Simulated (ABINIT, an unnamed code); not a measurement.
# CaO (P6_3/mmc): one GW calculation in two programs, part 2 of 2

Wanted: a cross-check of GW on CaO (P6_3/mmc) between programs and kinds of potentials.

ABINIT 10.8.3 and the unnamed code; LDA and many-body steps on it, plane waves. Known limits of the many-body steps: not at the basis limit; coarse k mesh.

So far. Step 3 (Screening, 3×3×2 mesh, 59 bands, screening to 114.3 eV): Local fields lower ε∞ by 10 %. On a Γ-centred mesh this coarse the value itself is usually too large, while a short band sum pulls it down. Step 4 (ABINIT, norm-conserving, Godby-Needs plasmon pole): The gap on the mesh goes from 3.02 eV to 4.54 eV, a correction of +1.52 eV.

**6. ABINIT, norm-conserving, contour deformation**

This step: G0W0 on LDA, plane waves, norm-conserving pseudopotentials.

File run.abi:

```
acell 3*1.0 Angstrom
rprim 
  3.991975824494 -0.000000000024 0.000000000000
  -1.995987912227 3.457152475317 0.000000000000
  0.000000000000 0.000000000000 4.784840010000
ntypat 2
znucl 20 8
natom 4
typat 1 1 2 2
xred 
  0.333333333333 0.666666666667 0.750000000000
  0.666666666667 0.333333333333 0.250000000000
  0.333333333333 0.666666666667 0.250000000000
  0.666666666667 0.333333333333 0.750000000000
pp_dirpath "pseudos"
pseudos "Ca.upf, O.upf"
ecut 36
ngkpt 3 3 2
nshiftk 1
shiftk 0 0 0
kptopt 1
chksymbreak 0
istwfk *1
occopt 1
irdwfk 1
optdriver 4
nband 59
gwcalctyp 2
ecutsigx 36
symsigma 1
nkptgw 1
kptgw 
  0.0000000000 0.0000000000 0.0000000000
bdgw 
  15 19
ecuteps 4.2
irdscr 1
indata_prefix "in"
outdata_prefix "out"
tmpdata_prefix "tmp"
```

The run is started by

```console
OMP_NUM_THREADS=1 mpirun -n 4 abinit run.abi > log
```

Numbers of over 12 decimals in the logs are rounded to 6 here.

What it wrote:

```text
.Version 10.8.3 of ABINIT. v10.8.2 released Aug 2026.

 Symmetries : space group P6_3/m m c (#194); Bravais hP (primitive hexag.)
[... echo of the input left out ...]
== DATASET  1 ==================================================================
-   mpi_nproc: 4, omp_nthreads: 1 (-1 if OMP is not activated)

--- !DatasetInfo
iteration_state: {dtset: 1, }
dimensions: {natom: 4, nkpt: 6, mband: 59, nsppol: 1, nspinor: 1, nspden: 1, mpw: 4632, }
cutoff_energies: {ecut:  36.0, pawecutdg:  -1.0, }
electrons: {nelect:   3.20000000E+01, charge:   0.00000000E+00, occopt:   1.00000000E+00, tsmear:   1.00000000E-02, }

 SIGMA: Calculation of the GW corrections

 Based on a program developped by R.W. Godby, V. Olevano, G. Onida, and L. Reining.
 Incorporated in ABINIT by V. Olevano, G.-M. Rignanese, and M. Torrent.
.Using double precision arithmetic ; gwpc =  8

[... cell and pseudopotentials left out ...]
--------------------------------------------------------------------------------

 ==== K-mesh for the wavefunctions ====
 Number of points in the irreducible wedge :     6
[... list of points left out ...]
 Together with 24 symmetry operations and time-reversal symmetry
 yields    18 points in the full Brillouin Zone.

 ==== Q-mesh for screening function ====
 Number of points in the irreducible wedge :     6
[... list of points left out ...]
 Together with 24 symmetry operations and time-reversal symmetry
 yields    18 points in the full Brillouin Zone.

 vcoul_init : cutoff-mode = AUXILIARY_FUNCTION
 q-points for optical limit:   1
     1)      0.000010    0.000020    0.000030
 setmesh: FFT mesh size selected  =    36x   36x   50
          total number of points  =        64800

 Number of electrons calculated from density =   32.0000; Expected =   32.0000
[...]
number of symmetry operations                      24
 number of k-points in BZ                           18
 number of q-points in BZ                           18
 number of frequencies for dSigma/dE                 9
 frequency step for dSigma/dE [eV]                0.25
 number of omega for Sigma on real axis              0
 max omega for Sigma on real axis  [eV]           0.00
 zcut for avoiding poles [eV]                     0.10

 EPSILON^-1 parameters (SCR file):
 dimension of the eps^-1 matrix on file            177
 dimension of the eps^-1 matrix used               177
 number of plane-waves for wavefunctions          4603
 number of bands                                    59
 number of q-points in IBZ                           6
 number of frequencies                              24
 number of real frequencies                         16
 number of imag frequencies                          8

 matrix elements of self-energy operator (all in [eV])

 Perturbative Calculation

--- !SelfEnergy_ee
iteration_state: {dtset: 1, }
kpoint     : [   0.000,    0.000,    0.000, ]
spin       : 1
KS_gap     :    3.023
QP_gap     :    4.514
Delta_QP_KS:    1.492
data: !SigmaeeData |
     Band     E0 <VxcDFT>   SigX SigC(E0)      Z dSigC/dE  Sig(E)    E-E0       E
       15   2.107 -17.717 -23.268   4.614   0.752  -0.330 -18.421  -0.705   1.402
       15   0.000   0.000   0.000  -0.003   0.000   0.000  -0.002  -0.002  -0.002
       16   3.209 -19.263 -24.613   4.765   0.744  -0.344 -19.698  -0.435   2.774
[...]
19   9.232 -13.968  -6.857  -3.646   0.808  -0.238 -11.169   2.800  12.032
       19   0.000   0.000   0.000   0.006   0.000   0.000   0.005   0.005   0.005

== END DATASET(S) ==============================================================
================================================================================

 -outvars: echo values of variables after computation  --------
           etotal      0.0000000000E+00
            nband          59
             nkpt           6
          spgroup         194
 [... the other variables as echoed above ...]

 Calculation completed.
```

Hardware: 4 MPI ranks of Arm Neoverse V2, shared host.

Numbers from this step:

- G0W0 gap on the points computed: 4.514 eV
- starting gap on the mesh: 3.023 eV
- k of the valence top: 0, 0, 0
- k of the conduction bottom: 0, 0, 0
- Z at the valence top: 0.744
- Z at the conduction bottom: 0.831
- least direct G0W0 gap on the computed points: 4.514 eV

Against G0W0 in ABINIT (3×3×2 mesh, 59 bands, screening to 114.3 eV, Godby-Needs plasmon pole), the gap moves by −0.030 eV.

**7. The unnamed code, norm-conserving, Godby-Needs plasmon pole**

This step: unnamed code; G0W0 on LDA, plane waves, norm-conserving pseudopotentials.

G0W0 replaces the xc potential by the self-energy, built once from these orbitals. Only a window of levels is corrected, while the sums run over the empty bands that the input names.

File input.yaml:

```yaml
crystal:
  lattice:
    - [3.9919758245, 0.0, 0.0]
    - [-1.9959879122, 3.4571524753, 0.0]
    - [0.0, 0.0, 4.78484001]
  atoms:
    - { symbol: Ca, position: [0.3333333333, 0.6666666667, 0.75] }
    - { symbol: Ca, position: [0.6666666667, 0.3333333333, 0.25] }
    - { symbol: O, position: [0.3333333333, 0.6666666667, 0.25] }
    - { symbol: O, position: [0.6666666667, 0.3333333333, 0.75] }
kpoints:
  mp_grid: { grid: [3, 3, 2] }
hamiltonian:
  xc: lda
  pseudopotentials: { kind: nc, accuracy: standard }
scf:
  occupations: { method: fixed }
gw:
  n_empty_bands: 43
  ecut_chi: 114.29
  qp_bands: [v2, c2]
  qp_kpoints: [[0.0, 0.0, 0.0]]
  screening: { model: godby_needs }
  pair_densities: pseudo
  plasmon_pole_fit_frequency: 25.8491
basis:
  ecutwfc: 979.61
```

The run is started by

```console
dft run input.yaml --threads 4 --pin off --max-ram 7372MiB --backend cpu --events-out ev --progress --plain --runs-dir out
```

What it wrote:

```text
Warning: basis.ecutwfc = 979.61 eV is below the records' recommended 1142.878222 eV, and the density's cutoff is lower with it unless basis.ecutrho_ratio is high enough to keep the records' density cutoff: compare with a run at a higher cutoff
Engine: dft, aarch64-unknown-linux-gnu
Pseudopotentials: kind: nc
Pseudopotential: Ca, nc, valence charge 10, recommended cutoff 979.609905 eV (normal), Ca.nc.paw (PseudoDojo's, or run here from an input of PseudoDojo's; its table is named by hamiltonian.pseudopotentials.accuracy)
Pseudopotential: O, nc, valence charge 6, recommended cutoff 1142.878222 eV (normal), O.nc.paw (PseudoDojo's, or run here from an input of PseudoDojo's; its table is named by hamiltonian.pseudopotentials.accuracy)
Functional definition: SPW92
  exchange = slater_x
  correlation = pw_c
Crystal: 4 atoms, lattice volume = 66.035 Å³
Basis set: ecut = 979.61 eV, 4603 PW (Γ)
Bands: 20, of which v1, the nominal top of the filled ones, is band 16 counted from 1 (15 counted from 0)
Symmetry: 24 space group operations
Space group: P63/mmc (ITA 194), of the structure as read, at distance tolerance 4.0e-5 Å
k-points: 6 of 18
Non-local potential: Ca, projectors of the file, l = 0: 2, l = 1: 2, l = 2: 2
Non-local potential: O, projectors of the file, l = 0: 2, l = 1: 2, l = 2: 1
Initial density: superposition of atomic densities (chi_scale 0.1, normalization cell, long waves kept (reshape's long-wave potential 0.00 eV rms))
Initial wavefunctions: pseudopotential atomic-orbital guess
Functional: x = slater, c = lda
SCF iter   1: F=—  HF=-3012.717515 eV  |F-HF|=—  |Δ(HF+E_count)|=         —  Δρ=9.05e-2  dr2=5.35e0  ethr=3.10e-3  ⟨swp⟩=7.5  Hψ=682  notcnv=0  defer=11
preconditioner: auto → Resta (q_TF=auto, 2.418 Å⁻¹)  ε∞=3.1  [insulator: Δε(μ)=2.634 eV  Ē_g=16.530 eV  n_scr=20 (ndim 8)  ℏωp=24.2 eV  f_vac=0.000  ε∞_Penn≈3.1]
SCF iter   2: F=—  HF=-3011.275503 eV  |F-HF|=—  |Δ(HF+E_count)|=    1.44e0  Δρ=3.74e-2  dr2=1.37e0  ethr=3.10e-3  ⟨swp⟩=4.2  Hψ=324  notcnv=0  defer=10
SCF iter   3: F=—  HF=-3010.918268 eV  |F-HF|=—  |Δ(HF+E_count)|=   3.57e-1  Δρ=1.85e-2  dr2=3.19e-1  ethr=3.10e-3  ⟨swp⟩=2.8  Hψ=184  notcnv=0  defer=10
SCF iter   4: F=—  HF=-3010.809098 eV  |F-HF|=—  |Δ(HF+E_count)|=   1.09e-1  Δρ=4.73e-3  dr2=2.02e-2  ethr=9.97e-4  ⟨swp⟩=4.3  Hψ=240  notcnv=0  defer=10
SCF iter   5: F=—  HF=-3010.809401 eV  |F-HF|=—  |Δ(HF+E_count)|=   3.03e-4  Δρ=1.56e-3  dr2=1.58e-3  ethr=6.30e-5  ⟨swp⟩=3.7  Hψ=200  notcnv=0  defer=11
SCF iter   6: F=—  HF=-3010.809521 eV  |F-HF|=—  |Δ(HF+E_count)|=   1.20e-4  Δρ=2.57e-4  dr2=2.80e-5  ethr=4.93e-6  ⟨swp⟩=3.3  Hψ=230  notcnv=0  defer=11
SCF iter   7: F=—  HF=-3010.809537 eV  |F-HF|=—  |Δ(HF+E_count)|=   1.56e-5  Δρ=4.92e-5  dr2=6.18e-7  ethr=8.76e-8  ⟨swp⟩=2.0  Hψ=187  notcnv=0  defer=11
SCF iter   8: F=—  HF=-3010.809537 eV  |F-HF|=—  |Δ(HF+E_count)|=   3.12e-7  Δρ=1.69e-5  dr2=1.67e-7  ethr=3.13e-10  ⟨swp⟩=12.7  Hψ=856  notcnv=0
SCF iter   9: F=-3010.809537 eV  HF=-3010.809537 eV  |F-HF|=1.47e-8  |Δ(HF+E_count)|=   2.89e-8  Δρ=5.30e-6  dr2=1.77e-8  ethr=3.13e-10  ⟨swp⟩=3.0  Hψ=270  notcnv=0
SCF 1 converged in 9 iterations: F = -3010.809537 eV  dr2 = 1.77e-8
NSCF: frozen V_eff on 6 k-points
G₀W₀ screening: q 1/6
[... further progress lines ...]
NSCF: frozen V_eff on 1 k-points
NSCF: frozen V_eff on 1 k-points
SCF converged after 9 iterations
Free energy (F): -3010.809537 eV
Harris-Foulkes:  -3010.809537 eV  (|F-HF|=1.47e-8)
Internal energy: -3010.809537 eV  (E = F + TS)
E sigma→0 (E₀):  -3010.809537 eV
Fermi energy:    5.522385 eV
--- Per-component energies (eV) ---
  E_band       = -266.185060
  E_kinetic    = 1327.090890
  E_local      = -2433.419860  (includes V_loc(G=0)·N_el)
  E_nonlocal   = 27.134697
  E_hartree    = 723.973386
  E_xc         = -623.540969
  E_vxc        = -634.938905  (∫ρ·V_xc dr)
  E_ewald      = -2032.047681
  E_smearing   = -0.000000  (= −TS)
  E_closure    = -0.000000  (closes the sum)
  Σ components = -3010.809537   (vs F -3010.809537, Δ=0.00e0)
--- Band table (eV; the first three rows and the last of 6) ---
  k-point 0: bands = [... 12 lower, 4.3555, 4.3555, 4.4156, 5.5224, 8.5283, 11.5220, 11.5220, 13.1369]
  k-point 1: bands = [... 12 lower, 4.2149, 4.2149, 4.2149, 4.2149, 10.3406, 10.3406, 13.1895, 13.1895]
  k-point 2: bands = [... 12 lower, 4.5445, 4.5549, 4.9399, 5.1229, 10.2469, 10.7953, 10.9038, 12.6350]
  k-point 5: bands = [... 12 lower, 4.5722, 4.5722, 4.5964, 4.5964, 10.1207, 10.1207, 12.8768, 12.8768]
--- G₀W₀: ω_p = 25.8491 eV, 18 q-points, 43 empty bands' worth ---
  eigenvalues of the whole cell's RPA ε∞ on this k-mesh (on a slab, of 1 + 4πα/V) = 3.2626, 3.2626, 3.8383; static W/v taken at q = 0 is 0.287333
  GN-PPA: 180070/611497 pairs with Re ω̃² < 0 across q-mesh
  bands read: the sum over 59 bands ends inside a degenerate multiplet in 4 slots, whose members it reads at an even weight; the widest, k=1: bands 57 to 60 (counted from 1) at 3/4 each
    ik  band        ε_KS         Σx   Σc(E_QP)       V_xc       Z   E_QP_lin       E_QP  E_QP is
     0    15      4.4156   -23.5177     4.9378   -17.7024  0.7735     3.5462     3.5382  root
     0    16      5.5224   -24.8654     5.0416   -19.2540  0.7734     4.9499     4.9525  root
     0    17      8.5283    -4.4709    -3.3891    -8.8196  0.8487     9.4928     9.4880  root
     0    18     11.5220    -6.8625    -4.3871   -13.9730  0.8349    14.2967    14.2454  root
```

Wall time 2.4 s (4 threads); peak memory 0.38 GiB; 8.7 s of CPU time.

Reading the cycles: dr2 is the Hartree energy of the density residual (eV), the measure of convergence; HF is the Harris–Foulkes estimate of the energy, which meets the free energy F at convergence.

Numbers from this step:

```
G0W0 gap on the points computed : 4.535 eV
starting gap on the mesh        : 3.006 eV
Z at the valence top            : 0.7734
Z at the conduction bottom      : 0.8487
k of the valence top            : 0, 0, 0
k of the conduction bottom      : 0, 0, 0
gap by the linearised equation  : 4.543 eV
```

Against G0W0 in ABINIT (3×3×2 mesh, 59 bands, screening to 114.3 eV, Godby-Needs plasmon pole), the gap moves by −0.009 eV.

**8. The unnamed code, PAW, contour deformation**

This step: G0W0 on LDA, plane waves, PAW.

Edit input.yaml of step 7 so:

```diff
@@ -14,3 +14,2 @@
   xc: lda
-  pseudopotentials: { kind: nc, accuracy: standard }
 scf:
@@ -22,6 +21,2 @@
   qp_kpoints: [[0.0, 0.0, 0.0]]
-  screening: { model: godby_needs }
-  pair_densities: pseudo
-  plasmon_pole_fit_frequency: 25.8491
-basis:
-  ecutwfc: 979.61
+  screening: { model: contour_deformation }
```

What it wrote:

```text
[...]
Crystal: 4 atoms, lattice volume = 66.035 Å³
Basis set: ecut = 420 eV, 1323 PW (Γ)
Bands: 20, of which v1, the nominal top of the filled ones, is band 16 counted from 1 (15 counted from 0)
Symmetry: 24 space group operations
[...]
k-points: 6 of 18
[...]
SCF iter   1: F=—  HF=-4662.733947 eV  |F-HF|=—  |Δ(HF+E_count)|=         —  Δρ=1.48e-2  dr2=1.44e-1  ethr=1.77e-3  ⟨swp⟩=4.2  Hψ=520  notcnv=0  defer=9
[...]
SCF iter   7: F=-4662.696908 eV  HF=-4662.696908 eV  |F-HF|=2.65e-10  |Δ(HF+E_count)|=   5.12e-8  Δρ=1.72e-6  dr2=1.70e-9  ethr=3.13e-10  ⟨swp⟩=5.3  Hψ=477  notcnv=0
SCF 1 converged in 7 iterations: F = -4662.696908 eV  dr2 = 1.70e-9
[...]
NSCF: frozen V_eff on 6 k-points
G₀W₀ screening: q 1/6
[... further progress lines ...]
[...]
SCF converged after 7 iterations
Free energy (F): -4662.696908 eV
[...]
Internal energy: -4662.696908 eV  (E = F + TS)
E sigma→0 (E₀):  -4662.696908 eV
Fermi energy:    5.440453 eV
[...]
--- Band table (eV; the first three rows and the last of 6) ---
  k-point 0: bands = [... 12 lower, 4.2720, 4.2720, 4.3316, 5.4405, 8.4306, 11.4383, 11.4383, 13.0542]
  k-point 1: bands = [... 12 lower, 4.1316, 4.1316, 4.1316, 4.1316, 10.2465, 10.2465, 13.1090, 13.1090]
  k-point 2: bands = [... 12 lower, 4.4610, 4.4721, 4.8587, 5.0403, 10.1602, 10.7109, 10.8192, 12.5431]
  k-point 5: bands = [... 12 lower, 4.4891, 4.4891, 4.5143, 4.5143, 10.0354, 10.0354, 12.7948, 12.7948]
--- G₀W₀: contour deformation, 6 samples at zero and on the imaginary axis and 1 off it, 18 q-points, 43 empty bands' worth ---
[...]
`?` marks the rows in doubt; gw_qp.tsv's column doubts and the gw_qp event give each row's grounds
[...]
0    15      4.3316   -24.5339     4.9548   -19.0157  0.7353     3.7616     3.7682  root
     0    16      5.4405   -25.7004     4.9876   -20.4056  0.7387     5.1317     5.1333  root
     0    17      8.4306    -5.1196    -3.3897    -9.5377  0.8261     9.4730     9.4589  root
     0    18     11.4383    -7.3975    -4.7650   -14.8419  0.8004    14.3339    14.1177  root ?
```

The job ended after 1.2 s (4 threads; peak memory 0.29 GiB).

This step gave:

```
G0W0 gap on the points computed : 4.326 eV
starting gap on the mesh        : 2.990 eV
Z at the valence top            : 0.7387
Z at the conduction bottom      : 0.8261
k of the valence top            : 0, 0, 0
k of the conduction bottom      : 0, 0, 0
gap by the linearised equation  : 4.341 eV
```

Against G0W0 in ABINIT (3×3×2 mesh, 59 bands, screening to 114.3 eV, contour deformation), the gap moves by −0.188 eV.

**9. The unnamed code, norm-conserving, contour deformation**

This step: G0W0 on LDA, plane waves, norm-conserving pseudopotentials.

Edit input.yaml of step 8 so:

```diff
@@ -14,2 +14,3 @@
   xc: lda
+  pseudopotentials: { kind: nc, accuracy: standard }
 scf:
@@ -22 +23,4 @@
   screening: { model: contour_deformation }
+  pair_densities: pseudo
+basis:
+  ecutwfc: 979.61
```

What it wrote:

```text
[...]
Crystal: 4 atoms, lattice volume = 66.035 Å³
Basis set: ecut = 979.61 eV, 4603 PW (Γ)
Bands: 20, of which v1, the nominal top of the filled ones, is band 16 counted from 1 (15 counted from 0)
Symmetry: 24 space group operations
[...]
k-points: 6 of 18
[...]
k-point 5: bands = [... 12 lower, 4.5722, 4.5722, 4.5964, 4.5964, 10.1207, 10.1207, 12.8768, 12.8768]
[...]
0    15      4.4156   -23.5177     5.0224   -17.7024  0.7361     3.6092     3.6228  root
     0    16      5.5224   -24.8654     5.0666   -19.2540  0.7399     4.9722     4.9776  root
     0    17      8.5283    -4.4709    -3.3829    -8.8196  0.8261     9.5064     9.4942  root
     0    18     11.5220    -6.8625    -4.5775   -13.9730  0.8009    14.2260    14.0550  root ?
[key lines of the parts left out:]
SCF converged after 9 iterations
Free energy (F): -3010.809537 eV
Fermi energy:    5.522385 eV
```

It took 2.8 s on 4 threads; peak memory 0.38 GiB.

Numbers from this step:

```yaml
g0w0_gap_on_the_points_computed: 4.517 eV
starting_gap_on_the_mesh: 3.006 eV
k_of_the_valence_top: 0, 0, 0
k_of_the_conduction_bottom: 0, 0, 0
gap_by_the_linearised_equation: 4.534 eV
```

Against G0W0 in ABINIT (3×3×2 mesh, 59 bands, screening to 114.3 eV, contour deformation), the gap moves by +0.003 eV.

**10. The runs together**

Times are wall times on the hardware named with each run, good to a factor of about two.

```csv
run,mesh,bands,screening cutoff (eV),DFT gap (eV),gap on the mesh (eV),direct (eV),ε∞ used,time
"ABINIT, norm-conserving, Godby-Needs plasmon pole",3×3×2,59,114.3,3.023,4.544,4.544,3.45,-
"ABINIT, norm-conserving, contour deformation",3×3×2,59,114.3,3.023,4.514,4.514,3.46,-
"unnamed code, norm-conserving, Godby-Needs plasmon pole",3×3×2,59,114.29,3.006,4.535,-,3.45,2.4 s
"unnamed code, PAW, contour deformation",3×3×2,59,114.29,2.990,4.326,-,3.47,1.2 s
"unnamed code, norm-conserving, contour deformation",3×3×2,59,114.29,3.006,4.517,-,3.45,2.8 s
```

**11. Results**

| Quantity | Value |
| --- | --- |
| ABINIT, norm-conserving, Godby-Needs plasmon pole | 4.544 eV |
| ABINIT, norm-conserving, contour deformation | 4.514 eV |
| unnamed code, norm-conserving, Godby-Needs plasmon pole | 4.535 eV |
| unnamed code, PAW, contour deformation | 4.326 eV |
| unnamed code, norm-conserving, contour deformation | 4.517 eV |
| known limits | not at the basis limit; coarse k mesh |

In words: unnamed code, norm-conserving, Godby-Needs plasmon pole lies −0.009 eV from ABINIT, norm-conserving, Godby-Needs plasmon pole; the starts differ by −0.017 eV and the shifts by +0.008 eV. The unnamed code solves the quasiparticle equation for its root while ABINIT linearises it; linearised, the unnamed code gives 4.543 eV, −0.001 eV from ABINIT. The unnamed code, PAW, contour deformation lies −0.188 eV from ABINIT, norm-conserving, contour deformation; the starts differ by −0.033 eV and the shifts by −0.156 eV. The unnamed code solves the quasiparticle equation for its root while ABINIT linearises it; linearised, the unnamed code gives 4.341 eV, −0.173 eV from ABINIT. The unnamed code, norm-conserving, contour deformation lies +0.003 eV from ABINIT, norm-conserving, contour deformation; the starts differ by −0.017 eV and the shifts by +0.019 eV. The unnamed code solves the quasiparticle equation for its root while ABINIT linearises it; linearised, the unnamed code gives 4.534 eV, +0.020 eV from ABINIT. Rows with PAW differ in potentials and in the treatment of core-valence exchange; only pairs with norm-conserving files and the same frequency model test the programs themselves. The unnamed code builds its density on the GW mesh itself and its time holds the whole chain; ABINIT read a density from a denser mesh. Bands and cutoff are finite, so the gap is not at the basis limit. The miss can reach some tenths of an eV and take either sign; the mesh is an error of its own. In the G0W0 runs levels were corrected at 1 k point alone, so a gap called «on the mesh» is the least over those, and an edge elsewhere would be missed. The 3×3×2 mesh is coarse for this cell (its supercell is 10 Å along the shortest edge). The RPA ε∞ on it, from the LDA start, is 3.26 and 3.84; such meshes misread the long-range screening, most where the gap is narrow.

[Paths, hosts, dates, memory and timing lines, banners, echoed tables and standing remarks are left out of the program output.]

[Logs are printed without paths, hosts, clocks, repeated set-up lines and the standing remarks that a program may print on its own settings, such as how far it seeks lower states.]

[Runs of the session that timed out or met a known fault of the program may be left out.]

[Hosts, paths, dates, database ids (printed as entryN), source tags and the programs' standing remarks are cut or masked in the printed files.]

[G0W0 gaps are taken among the corrected bands and points alone; a level outside them can change the order at an edge.]

[Where the unnamed code stands beside ABINIT at settings called matched, ABINIT's density can come from a denser mesh and the files from another edition; pairs whose starting gaps differed by over 0.03 eV were left out, so agreement reads better than it is.]
